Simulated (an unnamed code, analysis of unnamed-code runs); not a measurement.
# MnSO4 (Cmcm): does an added hole stay on Mn?

Question: does an added hole stay on the Mn atom where it is started in MnSO4 (Cmcm), and if so, how high is the barrier for a hop to another Mn site nearby? Model: a cell of 48 host atoms.

Main program and level: unnamed code; plane-wave PAW DFT, PBEsol+U; relaxation of all atoms of a supercell at fixed charge in a uniform background; PAW set soft_1.

### 1. The structure

The cell holds 48 atoms: 8 Mn, 8 S and 32 O. Its edges and angles: a = 10.622 Å, b = 8.647 Å, c = 9.686 Å, α = 70.6°, β = 50.1°, γ = 59.3°. It derives from MnSO4 (space group Cmcm). Nearest the centre at fractional (0.250, 0.750, 0.500): O38 at 1.41 Å, O45 at 1.41 Å, S10 at 2.32 Å, S13 at 2.32 Å, Mn4 at 2.42 Å, Mn2 at 2.42 Å, O26 at 2.42 Å, O29 at 2.42 Å.

Hubbard terms: Mn d 4.5 eV. They were chosen, not fitted, to curb self-interaction in the shells named, the trial site's among them. The two sites are Mn4 and Mn2. The cell's shortest repeat is 8.6 Å. The host's moments were started antiferromagnetic in the unit cell, high spin; both sites carry the same spin direction.

### 2. The cell without the carrier

The neutral cell is relaxed first, from small random displacements, so that bond lengths and moments with the carrier can be set beside those of a relaxed cell without it.

Contents of neutral.relax/input.yaml:

```yaml
crystal:
  lattice:
    - [0.0, 8.12012319, 6.84789516]
    - [5.27984312, -1.4e-07, 6.84789533]
    - [5.27984312, 8.12012333, -1.7e-07]
  atoms:
    - { symbol: Mn, position: [0.0, 0.0, 0.0], spin: 5.0 }
    - { symbol: Mn, position: [0.0, 0.0, 0.5], spin: 5.0 }
    - { symbol: Mn, position: [0.5, 0.5, 0.0], spin: 5.0 }
    - { symbol: Mn, position: [0.5, 0.5, 0.5], spin: 5.0 }
    - { symbol: Mn, position: [0.25, 0.25, 0.25], spin: -5.0 }
    - { symbol: Mn, position: [0.25, 0.25, 0.75], spin: -5.0 }
    - { symbol: Mn, position: [0.75, 0.75, 0.25], spin: -5.0 }
    - { symbol: Mn, position: [0.75, 0.75, 0.75], spin: -5.0 }
    - { symbol: S, position: [0.05112, 0.69888, 0.30112] }
    - { symbol: S, position: [0.05112, 0.69888, 0.80112] }
    - { symbol: S, position: [0.55112, 0.19888, 0.30112] }
    - { symbol: S, position: [0.55112, 0.19888, 0.80112] }
    - { symbol: S, position: [0.44888, 0.80112, 0.19888] }
    - { symbol: S, position: [0.44888, 0.80112, 0.69888] }
    - { symbol: S, position: [0.94888, 0.30112, 0.19888] }
    - { symbol: S, position: [0.94888, 0.30112, 0.69888] }
    - { symbol: O, position: [0.010201, 0.239799, 0.028663] }
    - { symbol: O, position: [0.010201, 0.239799, 0.528663] }
    - { symbol: O, position: [0.510201, 0.739799, 0.028663] }
    - { symbol: O, position: [0.510201, 0.739799, 0.528663] }
    - { symbol: O, position: [0.489799, 0.260201, 0.471337] }
    - { symbol: O, position: [0.489799, 0.260201, 0.971337] }
    - { symbol: O, position: [0.989799, 0.760201, 0.471337] }
    - { symbol: O, position: [0.989799, 0.760201, 0.971337] }
    - { symbol: O, position: [0.221337, 0.528663, 0.239799] }
    - { symbol: O, position: [0.221337, 0.528663, 0.739799] }
    - { symbol: O, position: [0.721337, 0.028663, 0.239799] }
    - { symbol: O, position: [0.721337, 0.028663, 0.739799] }
    - { symbol: O, position: [0.278663, 0.971337, 0.260201] }
    - { symbol: O, position: [0.278663, 0.971337, 0.760201] }
    - { symbol: O, position: [0.778663, 0.471337, 0.260201] }
    - { symbol: O, position: [0.778663, 0.471337, 0.760201] }
    - { symbol: O, position: [0.088123, 0.341673, 0.158327] }
    - { symbol: O, position: [0.088123, 0.341673, 0.658327] }
    - { symbol: O, position: [0.588123, 0.841673, 0.158327] }
    - { symbol: O, position: [0.588123, 0.841673, 0.658327] }
    - { symbol: O, position: [0.091673, 0.838123, 0.161877] }
    - { symbol: O, position: [0.091673, 0.838123, 0.661877] }
    - { symbol: O, position: [0.591673, 0.338123, 0.161877] }
    - { symbol: O, position: [0.591673, 0.338123, 0.661877] }
    - { symbol: O, position: [0.411877, 0.158327, 0.341673] }
    - { symbol: O, position: [0.411877, 0.158327, 0.841673] }
    - { symbol: O, position: [0.911877, 0.658327, 0.341673] }
    - { symbol: O, position: [0.911877, 0.658327, 0.841673] }
    - { symbol: O, position: [0.408327, 0.661877, 0.338123] }
    - { symbol: O, position: [0.408327, 0.661877, 0.838123] }
    - { symbol: O, position: [0.908327, 0.161877, 0.338123] }
    - { symbol: O, position: [0.908327, 0.161877, 0.838123] }
basis:
  ecutwfc: 420
  xc_grid: 2
hamiltonian:
  xc: pbesol
  hubbard:
    sites: [{ species: Mn, l: d, u_eff: 4.5 }]
    projectors: ortho-atomic
  pseudopotentials: { kind: paw, paw: { folder: soft_1 }, xc_functional: pbe }
kpoints:
  mp_grid: { grid: [1, 1, 1] }
magnetization:
  spin_polarized: true
  initial_magnetization: 0
  spin_locking: { lock_magnetization: hard }
scf:
  occupations: { method: fermi_dirac, width: 0.01 }
  max_iter: 120
  lower_state_search: "off"
output:
  forces: true
relax:
  f_tol: 0.02
  max_steps: 70
  random_displacement: { amplitude: 0.04, seed: 139 }
checkpoint:
  write: "../neutral.relax.run"
  compress: false
  write_wavefunctions: true
  write_every: 100000
```

On the command line:

```bash
> dft run input.yaml --threads 8 --pin off --max-ram 18841MiB --backend cpu --events-out ev --progress --plain --runs-dir out
```

Numbers of over 12 decimals in the logs are rounded to 6 here.

What it wrote:

```text
[... repeated set-up lines and file paths are left out, and long positions are rounded to six places ...]
Engine: dft, aarch64-unknown-linux-gnu
Pseudopotentials: kind: paw
Pseudopotential: Mn, paw, valence charge 15, recommended cutoff 420 eV (normal), soft_1/Mn.paw
Pseudopotential: S, paw, valence charge 6, recommended cutoff 420 eV (normal), soft_1/S.paw
Pseudopotential: O, paw, valence charge 6, recommended cutoff 420 eV (normal), soft_1/O.paw
Functional definition: PBEsol
  exchange = pbesol_x
  correlation = pbesol_c
Crystal: 48 atoms, lattice volume = 587.179 Å³
Basis set: ecut = 420 eV, 11465 PW (Γ), exchange–correlation on 144×120×144 points (8 copies of the dense FFT grid, shifted against one another)
Bands: 228, of which v1, the nominal top of the filled ones, is band 180 counted from 1 (179 counted from 0)
Symmetry: 1 space group operations
k-points: 1
Non-local potential: Mn, projectors of the file, l = 0: 3, l = 1: 2, l = 2: 3, l = 3: 1
Non-local potential: S, projectors of the file, l = 0: 2, l = 1: 2, l = 2: 1
Non-local potential: O, projectors of the file, l = 0: 2, l = 1: 2, l = 2: 1
PAW form: soft (Blöchl's): semilocal exchange-correlation on the pseudo side does not see the compensation charge
PAW frozen core: Mn, regenerated for the run's functional, and the local potential with it (the file was generated under x = pbe(κ = 0.804, μ = 0.219515), c = pbe(β = 0.066725))
PAW frozen core: S, regenerated for the run's functional, and the local potential with it (the file was generated under x = pbe(κ = 0.804, μ = 0.219515), c = pbe(β = 0.066725))
[...]
atom  23  O     -0.00067020     0.00025759     0.00052896
  [... 2 atoms left out ...]
  atom  26  O     -0.00085281     0.00061526    -0.00035643
  [... 2 atoms left out ...]
  atom  29  O      0.00005854     0.00017571    -0.00044666
  [... 8 atoms left out ...]
  atom  38  O      0.00015323     0.00043130    -0.00196393
  [... 6 atoms left out ...]
  atom  45  O      0.00055247    -0.00050975    -0.00091818
[...]
max |Σ_I F_I| component: 2.16e-4 eV/Å
--- Band table (eV) ---
  k-point 0 ↑: bands = ["-74.4819", "-74.4818", "-74.4818", "-74.4818", [... 220 left out ...] "13.9975", "14.1633", "14.1636", "14.2041"]
  k-point 0 ↓: bands = ["-74.4821", "-74.4820", "-74.4817", "-74.4810", [... 220 left out ...] "13.9974", "14.1634", "14.1635", "14.2041"]
Occupation matrices written to <dir>
--- Relaxed structure (5 steps of the walk, 5 accepted, 0 SCFs on fresh bases) ---
  F+E_penalty+E_count = -55959.93001744 eV   max|allowed force component| = 2.070e-3 eV/Å
  atoms:
    - { symbol: Mn, position: [-0.000230, 0.000180, -0.000130] }
    - { symbol: Mn, position: [-0.000185, 9.116466774251061e-5, 0.499776] }
    [... 1 atom left out ...]
    - { symbol: Mn, position: [0.499794, 0.500148, 0.499862] }
[...]
- { symbol: S, position: [0.051166, 0.698839, 0.801063] }
[...]
- { symbol: S, position: [0.448591, 0.801370, 0.198407] }
[...]
- { symbol: O, position: [0.509652, 0.740287, 0.528373] }
[...]
- { symbol: O, position: [0.989752, 0.760138, 0.471209] }
[...]
- { symbol: O, position: [0.221264, 0.528718, 0.739919] }
    [... 2 atoms left out ...]
    - { symbol: O, position: [0.278453, 0.971461, 0.259783] }
    [... 8 atoms left out ...]
    - { symbol: O, position: [0.092047, 0.837928, 0.661799] }
    [... 6 atoms left out ...]
    - { symbol: O, position: [0.407932, 0.662139, 0.337534] }
    [... 3 atoms left out ...]
[key lines of the parts left out:]
SCF converged after 8 iterations
Magnetization: 0.0000 μB (180.0000 up, 180.0000 down)
Free energy (F): -55959.930017 eV
Fermi energy:    7.469436 (↑ 7.469409, ↓ 7.469463) eV
```

It took 35 s on 8 threads of Arm Neoverse N1, shared host; peak memory 1.2 GiB.

The largest displacement from an ideal site is 0.006 Å.

(Part 1 of 2 ends here.)

[Logs are printed without paths, hosts, clocks, repeated set-up lines and the standing remarks that a program may print on its own settings, such as how far it seeks lower states.]

[Hosts, paths, dates, database ids (printed as entryN), source tags and the programs' standing remarks are cut or masked in the printed files.]
